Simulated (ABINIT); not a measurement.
**KF (Pm-3m): G0W0 in ABINIT against the exchange cutoff**

Wanted: the cheapest exchange cutoff that holds the gap of KF (Pm-3m).

Calculated with ABINIT 10.8.3; LDA and many-body steps on it, plane waves.

Report form: the programs' logs are mostly left out.

### 1. Set-up

It takes space group Pm-3m (No. 221, cubic). The conventional cell has a = 3.259 Å, b = 3.259 Å, c = 3.259 Å, α = 90.00°, β = 90.00°, γ = 90.00°. Nearest to K lie 8 F at 2.82 Å. Nearest to F lie 8 K at 2.82 Å. Farther neighbours and most contacts between anions are not listed.

The cell and positions are those that the Materials Project relaxed with its own functionals (PBE, PBE+U or r2SCAN), kept fixed. This is not the form that KF usually takes at ambient conditions.

### 2. Screening, 4×4×4 mesh, 27 bands, screening to 106.1 eV

This step: ABINIT 10.8.3; RPA screening on LDA, plane waves, norm-conserving pseudopotentials.

The RPA dielectric matrix is built and inverted for each q.

The input, run.abi:

```
acell 3*1.0 Angstrom
rprim 
  3.258955000000 0.000000000000 0.000000000000
  0.000000000000 3.258955000000 0.000000000000
  0.000000000000 0.000000000000 3.258955000000
ntypat 2
znucl 19 9
natom 2
typat 1 2
xred 
  0.000000000000 0.000000000000 0.000000000000
  0.500000000000 0.500000000000 0.500000000000
pp_dirpath "pseudos"
pseudos "K.upf, F.upf"
ecut 36
ngkpt 4 4 4
nshiftk 1
shiftk 0 0 0
kptopt 1
chksymbreak 0
istwfk *1
occopt 1
irdwfk 1
optdriver 3
nband 27
ecuteps 3.9
inclvkb 2
awtr 1
symchi 1
indata_prefix "in"
outdata_prefix "out"
tmpdata_prefix "tmp"
```

Run with:

```sh
$ OMP_NUM_THREADS=1 mpirun -n 4 abinit run.abi > log
```

Elapsed: 4 s, on 4 MPI ranks of Arm Neoverse V2, shared host; peak memory 0.43 GiB; 16 s of CPU time.

Numbers from this step:

| Item | Value |
| --- | --- |
| ε∞ with local fields, on this mesh, along the program's q direction | 2.084 |
| the same without local fields | 2.276 |
| plasma frequency | 25.25 eV |
| plane waves in the screening matrix | 81 |

Local fields lower ε∞ by 8 %. On a Γ-centred mesh this coarse the value itself is usually too large, while a short band sum pulls it down.

### 3. 3.6 Ha

This step: G0W0 on LDA, plane waves, norm-conserving pseudopotentials.

Changes to run.abi since step 2:

```diff
@@ -23,8 +23,17 @@
 irdwfk 1
-optdriver 3
+optdriver 4
 nband 27
+gwcalctyp 0
+ecutsigx 3.6
+symsigma 1
+nkptgw 2
+kptgw 
+  0.5000000000 0.5000000000 0.0000000000
+  0.0000000000 0.0000000000 0.0000000000
+bdgw 
+  6 10
+  6 11
 ecuteps 3.9
-inclvkb 2
-awtr 1
-symchi 1
+irdscr 1
+ppmodel 1
 indata_prefix "in"
```

Wall time 2.4 s (4 MPI ranks); peak memory 0.1 GiB; 9.1 s of CPU time.

This step gave:

* G0W0 gap on the points computed: 7.69 eV
* starting gap on the mesh: 5.937 eV
* k of the valence top: 0.5, 0.5, 0
* k of the conduction bottom: 0, 0, 0
* Z at the valence top: 0.805
* Z at the conduction bottom: 0.891
* least direct G0W0 gap on the computed points: 7.780 eV

### 4. 7.2 Ha

Changes to run.abi since step 3:

```diff
@@ -26,3 +26,3 @@
 gwcalctyp 0
-ecutsigx 3.6
+ecutsigx 7.2
 symsigma 1
```

Elapsed: 2.3 s, on 4 MPI ranks; peak memory 0.1 GiB.

This step gave:

```
G0W0 gap on the points computed              : 8.86 eV
starting gap on the mesh                     : 5.937 eV
k of the valence top                         : 0.5, 0.5, 0
k of the conduction bottom                   : 0, 0, 0
Z at the valence top                         : 0.805
Z at the conduction bottom                   : 0.891
least direct G0W0 gap on the computed points : 8.937 eV
```

### 5. 14.4 Ha

The self-energy is evaluated for the states that the input lists, and the levels follow from it, in one-shot runs by the linearised quasiparticle equation.

Changes to run.abi since step 4:

```diff
@@ -26,3 +26,3 @@
 gwcalctyp 0
-ecutsigx 7.2
+ecutsigx 14.4
 symsigma 1
```

The job ended after 2.4 s (4 MPI ranks; peak memory 0.1 GiB).

Numbers from this step:

```yaml
g0w0_gap_on_the_points_computed: 9.793 eV
starting_gap_on_the_mesh: 5.937 eV
k_of_the_valence_top: 0.5, 0.5, 0
k_of_the_conduction_bottom: 0, 0, 0
least_direct_g0w0_gap_on_the_computed_points: 9.858 eV
```

The gap on the mesh goes from 5.94 eV to 9.79 eV, a correction of +3.86 eV.

### 6. 25.2 Ha

Changes to run.abi since step 5:

```diff
@@ -26,3 +26,3 @@
 gwcalctyp 0
-ecutsigx 14.4
+ecutsigx 25.2
 symsigma 1
```

The job ended after 2.4 s (4 MPI ranks; peak memory 0.11 GiB).

Numbers from this step:

| Property | Result |
| --- | --- |
| G0W0 gap on the points computed | 10.04 eV |
| starting gap on the mesh | 5.937 eV |
| k of the valence top | 0.5, 0.5, 0 |
| k of the conduction bottom | 0, 0, 0 |
| least direct G0W0 gap on the computed points | 10.11 eV |

Against the run before, the gap moves by +0.252 eV.

### 7. 36 Ha

Changes to run.abi since step 6:

```diff
@@ -26,3 +26,3 @@
 gwcalctyp 0
-ecutsigx 25.2
+ecutsigx 36
 symsigma 1
```

It took 2.5 s on 4 MPI ranks; peak memory 0.13 GiB; 9.7 s of CPU time.

Numbers from this step:

```yaml
g0w0_gap_on_the_points_computed: 10.09 eV
starting_gap_on_the_mesh: 5.937 eV
k_of_the_valence_top: 0.5, 0.5, 0
k_of_the_conduction_bottom: 0, 0, 0
least_direct_g0w0_gap_on_the_computed_points: 10.15 eV
```

Against the run before, the gap moves by +0.047 eV.

### 8. Side by side

Times are wall times on 4 MPI ranks of Arm Neoverse V2, shared host, good to a factor of about two. A run's time includes the screening step that it read.

```csv
run,mesh,bands,screening cutoff (eV),DFT gap (eV),gap on the mesh (eV),direct (eV),ε∞ used,time
3.6 Ha,4×4×4,27,106.1,5.937,7.690,7.780,2.08,6.3 s
7.2 Ha,4×4×4,27,106.1,5.937,8.860,8.937,2.08,6.3 s
14.4 Ha,4×4×4,27,106.1,5.937,9.793,9.858,2.08,6.4 s
25.2 Ha,4×4×4,27,106.1,5.937,10.045,10.105,2.08,6.4 s
36 Ha,4×4×4,27,106.1,5.937,10.092,10.151,2.08,6.5 s
```

### 9. Outcome

| Quantity | Value |
| --- | --- |
| 3.6 Ha | 7.690 eV |
| 7.2 Ha | 8.860 eV |
| 14.4 Ha | 9.793 eV |
| 25.2 Ha | 10.045 eV |
| 36 Ha | 10.092 eV |
| known limits | not at the basis limit; coarse k mesh |

In words: The setting moved: exchange cutoff. From 3.6 Ha to 36 Ha the gap moves by +2.40 eV. The last step still moves it by +0.047 eV. Bands and screening cutoff are coupled, so a series along one setting does not show full convergence. Below the screening cutoff the correlation part is cut too. Bands and cutoff are finite, so the gap is not at the basis limit. The miss can reach some tenths of an eV and take either sign; the mesh is an error of its own. In the G0W0 runs levels were corrected at 2 k points alone, so a gap called «on the mesh» is the least over those, and an edge elsewhere would be missed. The 4×4×4 mesh is coarse for this cell, which bears on the long-range parts of exchange and screening.

[Paths, hosts, dates, memory and timing lines, banners, echoed tables and standing remarks are left out of the program output.]

[Logs are printed without paths, hosts, clocks, repeated set-up lines and the standing remarks that a program may print on its own settings, such as how far it seeks lower states.]

[Runs of the session that timed out or met a known fault of the program may be left out.]

[Hosts, paths, dates, database ids (printed as entryN), source tags and the programs' standing remarks are cut or masked in the printed files.]

[G0W0 gaps are taken among the corrected bands and points alone; a level outside them can change the order at an edge.]

[Where the unnamed code stands beside ABINIT at settings called matched, ABINIT's density can come from a denser mesh and the files from another edition; pairs whose starting gaps differed by over 0.03 eV were left out, so agreement reads better than it is.]
